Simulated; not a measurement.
# Bare LaP nanowire along [001] (32 atoms): cost and accuracy of settings

One fixed geometry of bare LaP nanowire along [001] (32 atoms) is solved on a ladder of settings. A setting counts as converged where the r.m.s. difference of forces stays under 1 % of the r.m.s. force.

Calculated with an electronic-structure code; Kohn-Sham DFT, PBE, PAW (set soft_2), plane waves.

This is a report of a sequence of runs, with most program output left out.

### Step 1. The structure

The cell holds 32 atoms: 16 La and 16 P. Cell: a = 15.012 Å, b = 15.012 Å, c = 24.100 Å, α = 90.0°, β = 90.0°, γ = 90.0°. It derives from LaP (rock-salt). Square section of size parameter 3.53 Å cut from rock-salt LaP (a = 6.025 Å) along [001], 4 periods, 12 Å of vacuum; not relaxed, displaced by a Gaussian of 0.02 Å. Vacuum lies along a and b. The structure repeats along c.

Before any run, some limits are plain. Beside vacuum, support functions can miss their usual error bounds without a warning. Only the Γ point is sampled in the main run, in a cell whose periodic width is 24 Å. No spin–orbit coupling is included, so levels derived from the heavy atoms are approximate.

### Step 2. Plane-wave single point

The first run fixes the reference, at a cutoff of 420 eV.

input.yaml reads:

```yaml
crystal:
  lattice:
    - [15.0125, 0.0, 0.0]
    - [0.0, 15.0125, 0.0]
    - [0.0, 0.0, 24.1]
  atoms:
    - { symbol: La, position: [0.40061, 0.39829, 0.9985] }
    - { symbol: P, position: [0.59974, 0.39885, 0.9998] }
    - { symbol: La, position: [0.60233, 0.60195, 0.99914] }
    - { symbol: P, position: [0.39925, 0.60134, 0.0006] }
    - { symbol: La, position: [0.60118, 0.39786, 0.12545] }
    - { symbol: P, position: [0.39892, 0.39844, 0.12506] }
    - { symbol: La, position: [0.39798, 0.59812, 0.12561] }
    - { symbol: P, position: [0.60052, 0.59886, 0.12513] }
[... 20 atom lines left out ...]
    - { symbol: La, position: [0.59994, 0.40193, 0.87573] }
    - { symbol: P, position: [0.397, 0.40095, 0.87459] }
    - { symbol: La, position: [0.40019, 0.60153, 0.87581] }
    - { symbol: P, position: [0.59991, 0.6006, 0.87561] }
kpoints:
  mp_grid: { grid: [1, 1, 1] }
hamiltonian:
  xc: pbe
scf:
  occupations: { method: fermi_dirac, width: 0.025 }
output:
  forces: true
  populations: intrinsic
  dos:
    method: { smearing: { sigma: 0.1 } }
    de: 0.1
    projected: { site_lists: { La: [La], P: [P] } }
  eigenvalues: true
  write_density: true
  write_potential: true
  volumetric_format: npy
```

Command:

```console
$ dft run input.yaml --threads 8 --pin off --max-ram 15872MiB --backend cpu --events-out ev --progress --plain --runs-dir out
```

Run time: 11 s. Hardware: 8 threads of AMD EPYC 9R45, shared host; peak memory 4.2 GiB.

The program notes that the exchange-correlation potential is rough where the density is thin.

The run gave:

* free energy: -112117.6381 eV
* free energy per atom: -3503.6762 eV/atom
* SCF cycles: 9
* r.m.s. force component: 0.6323 eV/Å
* longest force: 1.562 eV/Å
* Fermi energy: -0.8711 eV
* gap (highest filled to lowest empty level): 0.9692 eV

The r.m.s. force component of 0.63 eV/Å sets the scale for the differences below.

### Step 3. Cutoff 500 eV

The basis is enlarged, to see how much basis error the reference still holds. It goes from 420 to 500 eV.

input.yaml, the sections that differ from step 2:

```yaml
output:
  forces: true
  populations: true
  dos:
    method: { smearing: { sigma: 0.15 } }
    de: 0.1
    projected: { site_lists: { La: [La], P: [P] } }
  eigenvalues: true
basis:
  ecutwfc: "500 eV"
# crystal, kpoints, hamiltonian, scf: as in step 2
```

Wall time 13 s (8 threads); peak memory 5.3 GiB.

Forces differ from the reference by 0.04 meV/Å r.m.s., 0.0064 % of their size, well within a tolerance of 1 %; the energy by -0.27 meV/atom.

### Step 4. JTH PAW set (840 eV)

The potentials are swapped, which tests an error that a higher cutoff doesn't remove. Both sets freeze the same number of core electrons. Besides, the cutoff goes from 420 to 840 eV.

This step: Kohn-Sham DFT, PBE, PAW (jth set), plane waves.

input.yaml, the sections that differ from step 3:

```yaml
hamiltonian:
  xc: pbe
  pseudopotentials: { kind: paw, source: jth }
output:
  forces: true
  populations: intrinsic
  dos:
    method: { smearing: { sigma: 0.1 } }
    de: 0.1
    projected: { site_lists: { La: [La], P: [P] } }
  eigenvalues: true
# crystal, kpoints, scf: as in step 3
# basis: removed
```

Elapsed: 29 s, on 8 threads; peak memory 12 GiB; 3.5 min of CPU time.

Notices of the run: radial quadrature taken.

Keys that differ from the reference: hamiltonian.pseudopotentials.kind = "paw" and hamiltonian.pseudopotentials.source = "jth".

Forces differ from the reference by 6.1 meV/Å r.m.s., 0.96 % of their size; the gap by -0.013 eV. It took 29 s and 13 cycles; the reference's time can't be set against it, since the two runs asked for unlike analyses.

### Step 5. Functional RPBE

This functional strengthens the gradient correction of exchange, which tends to weaken binding against PBE.

This step: Kohn-Sham DFT, RPBE, PAW (set soft_2), plane waves.

input.yaml, the sections that differ from step 4:

```yaml
hamiltonian:
  xc: rpbe
output:
  forces: true
  populations: true
  dos:
    method: { smearing: { sigma: 0.08 } }
    de: 0.1
    projected: { site_lists: { La: [La], P: [P] } }
  eigenvalues: true
# crystal, kpoints, scf: as in step 4
```

It took 11 s on 8 threads; peak memory 4.2 GiB; 79 s of CPU time.

Forces differ from the reference by 76 meV/Å r.m.s., 12 % of their size; the gap by +0.057 eV.

### Step 6. Functional LDA

LDA has no gradient correction and tends to overbind.

This step: Kohn-Sham DFT, LDA, PAW (set soft_2), plane waves.

input.yaml: that of step 5 with these lines changed.

```diff
@@ -10,3 +10,3 @@
 hamiltonian:
-  xc: rpbe
+  xc: lda
 scf:
@@ -17,3 +17,3 @@
   dos:
-    method: { smearing: { sigma: 0.08 } }
+    method: { smearing: { sigma: 0.15 } }
     de: 0.1
```

The job ended after 11 s (8 threads; peak memory 3.6 GiB).

Forces differ from the reference by 184 meV/Å r.m.s., 29 % of their size; the gap by -0.080 eV.

### Step 7. Support functions medium

The cell is solved in localised support functions.

This step: Kohn-Sham DFT, PBE, PAW (set soft_2), localised support functions (medium).

input.yaml, the sections that differ from step 6:

```yaml
hamiltonian:
  xc: pbe
scf:
  occupations: { method: fermi_dirac, width: 0.025 }
  eigensolver: { kind: { support_functions: { accuracy: medium } } }
  mixing: { beta: 0.2 }
  max_iter: 150
output:
  forces: true
  populations: true
  dos:
    method: { smearing: { sigma: 0.1 } }
    de: 0.1
    projected: { site_lists: { La: [La], P: [P] } }
  eigenvalues: true
# crystal, kpoints: as in step 6
```

Wall time 75 s (8 threads); peak memory 6.7 GiB; 9.6 min of CPU time.

The program notes that the band table was not solved further than the SCF left it and it switched symmetry off.

Keys that differ from the reference: support_functions.accuracy = "medium", scf.max_iter = 150 and scf.mixing.beta = 0.2.

Forces differ from the reference by 0.071 meV/Å r.m.s., 0.011 % of their size, well within a tolerance of 1 %; the energy by -0.37 meV/atom. It took 75 s and 21 cycles; the reference's time can't be set against it, since the two runs asked for unlike analyses.

### Step 8. K-mesh 1×1×2

A denser mesh tests the sampling of the Brillouin zone.

This step: Kohn-Sham DFT, PBE, PAW (set soft_2), plane waves.

input.yaml, the sections that differ from step 7:

```yaml
kpoints:
  mp_grid: { grid: [1, 1, 2] }
scf:
  occupations: { method: fermi_dirac, width: 0.025 }
output:
  forces: true
  populations: true
  dos:
    method: { smearing: { sigma: 0.08 } }
    de: 0.1
    projected: { site_lists: { La: [La], P: [P] } }
  eigenvalues: true
# crystal, hamiltonian: as in step 7
```

It took 20 s on 8 threads; peak memory 11 GiB; 2.5 min of CPU time.

Forces differ from the reference by 2.2 meV/Å r.m.s., 0.36 % of their size, within a tolerance of 1 %; the energy by -0.095 meV/atom. It took 20 s and 10 cycles; the reference's time can't be set against it, since the two runs asked for unlike analyses.

### Step 9. Cutoff 350 eV

The basis is cut, and this run measures the price in accuracy. It goes from 420 to 350 eV.

input.yaml, the sections that differ from step 8:

```yaml
kpoints:
  mp_grid: { grid: [1, 1, 1] }
output:
  forces: true
  populations: true
  dos:
    method: { smearing: { sigma: 0.1 } }
    de: 0.1
    projected: { site_lists: { La: [La], P: [P] } }
  eigenvalues: true
basis:
  ecutwfc: "350 eV"
# crystal, hamiltonian, scf: as in step 8
```

Run time: 7.2 s. Hardware: 8 threads; peak memory 3.2 GiB; 50 s of CPU time.

The program notes that the cutoff lies under the one recommended for these potentials.

Forces differ from the reference by 0.1 meV/Å r.m.s., 0.016 % of their size, well within a tolerance of 1 %; the energy by +3.9 meV/atom.

### Step 10. Functional BLYP

BLYP pairs Becke exchange with LYP correlation, a common choice for molecules and liquids; it tends to underbind solids.

This step: Kohn-Sham DFT, BLYP, PAW (set soft_2), plane waves.

input.yaml, the sections that differ from step 9:

```yaml
hamiltonian:
  xc: blyp
output:
  forces: true
  populations: true
  dos:
    method: { smearing: { sigma: 0.15 } }
    de: 0.1
    projected: { site_lists: { La: [La], P: [P] } }
  eigenvalues: true
# crystal, kpoints, scf: as in step 9
# basis: removed
```

Wall time 11 s (8 threads); peak memory 4.2 GiB.

Forces differ from the reference by 176 meV/Å r.m.s., 28 % of their size; the gap by +0.066 eV.

### Step 11. A changed input

A doubtful change is made on purpose, to see how the program answers.

This step: Kohn-Sham DFT, PBE, PAW (set soft_2), plane waves.

input.yaml reads:

```yaml
crystal:
  lattice:
    - [15.0125, 0.0, 0.0]
    - [0.0, 15.0125, 0.0]
    - [0.0, 0.0, 24.1]
  atoms:
    - { symbol: La, position: [0.40061, 0.39829, 0.9985] }
    - { symbol: P, position: [0.59974, 0.39885, 0.9998] }
    - { symbol: La, position: [0.60233, 0.60195, 0.99914] }
    - { symbol: P, position: [0.39925, 0.60134, 0.0006] }
    [... 22 atom lines left out ...]
    - { symbol: La, position: [0.60104, 0.60217, 0.74958] }
    - { symbol: P, position: [0.39888, 0.59983, 0.74981] }
    - { symbol: La, position: [0.59994, 0.40193, 0.87573] }
    - { symbol: P, position: [0.397, 0.40095, 0.87459] }
    - { symbol: La, position: [0.40019, 0.60153, 0.87581] }
    - { symbol: P, position: [0.59991, 0.6006, 0.87561] }
kpoints:
  mp_grid: { grid: [1, 1, 1] }
hamiltonian:
  xc: pbe
scf:
  occupations: { method: fermi_dirac, width: 0.025 }
  max_iter: 50
output:
  forces: true
```

The job ended after 81 s (8 threads; peak memory 4.1 GiB).

Residual by cycle:

cycle, log10 residual and a bar from the least value:
```
        1        5.3 ##############################
        5        4.8 ############################
       10        4.1 ##########################
       14        3.2 #######################
       19        1.5 #################
       23        1.7 #################
       28       -0.4 ##########
       32       -1.0 ########
       37       -1.0 ########
       41       -2.4 ###
       46       -3.3 
       50       -2.8 ##
```

The run stopped without converging, so none of its numbers is a property of the system.

After 50 cycles the residual stands at 0.0016, against 0.99 at cycle 26 and a least value of 1.2e-4. The cap of 50 cycles in the input ended the loop.

The program's message: “Error: did not converge after 50 iterations: dr2 = 1.59e-3 (threshold 1.00e-7), under the density mixer `msr1`, which `scf.mixing.algorithm: auto` chose by the deck's other keys (type `scf.mixing.algo …”

The fault in the input: atoms that overlap (crystal.atoms[21].position = [0.40611112, 0.59969, 0.62461]). The fix is to restore the position.

### Step 12. Another setting: total_charge = 1

Changed here: total_charge = 1.

input.yaml reads:

```yaml
crystal:
  lattice:
    - [15.0125, 0.0, 0.0]
    - [0.0, 15.0125, 0.0]
    - [0.0, 0.0, 24.1]
  atoms:
    [... the 32 atom lines of step 2 ...]
kpoints:
  mp_grid: { grid: [1, 1, 1] }
hamiltonian:
  xc: pbe
scf:
  occupations: { method: fermi_dirac, width: 0.025 }
output:
  forces: true
  populations: true
  dos:
    method: { smearing: { sigma: 0.15 } }
    de: 0.1
    projected: { site_lists: { La: [La], P: [P] } }
  eigenvalues: true
total_charge: 1
```

The job ended after 11 s (8 threads; peak memory 4.2 GiB).

Forces differ from the reference by 79 meV/Å r.m.s., 13 % of their size.

### Step 13. The ladder side by side

Differences are against the plane-wave reference (Kohn-Sham DFT, PBE, PAW (set soft_2), plane waves), whose r.m.s. force component is 0.632 eV/Å. Energies are set beside the reference only for runs with its functional, potentials and electron count. Times are for 8 threads of AMD EPYC 9R45, shared host. The reference's time includes grids, which some other runs skip.

```
                     run  Δ force, r.m.s. (meV/Å)  share of r.m.s. force (%)  Δ energy (meV/atom)  Δ gap (eV)  cycles   time  host memory (GiB)
               reference                        -                          -                    -           -       9   11 s                4.2
           cutoff 500 eV                     0.04                     0.0064               -0.267           0      10   13 s                5.3
    JTH PAW set (840 eV)                     6.08                      0.962                    -     -0.0132      13   29 s                 12
         functional RPBE                     76.2                       12.0                    -      0.0571      10   11 s                4.2
          functional LDA                      184                       29.0                    -     -0.0798      10   11 s                3.6
support functions medium                    0.071                     0.0112               -0.366     -1.0e-4      21   75 s                6.7
            k-mesh 1×1×2                     2.25                      0.356              -0.0948     -5.0e-4      10   20 s                 11
           cutoff 350 eV                      0.1                     0.0159                 3.90           0       9  7.2 s                3.2
         functional BLYP                      176                       27.8                    -      0.0657      10   11 s                4.2
        total_charge = 1                     79.2                       12.5                    -           -      12   11 s                4.2
```

[end of part 1 of 2]

[Logs are printed without paths, hosts, clocks, repeated set-up lines and the standing remarks that a program may print on its own settings, such as how far it seeks lower states.]

[Hosts, paths, dates, database ids (printed as entryN), source tags and the programs' standing remarks are cut or masked in the printed files.]
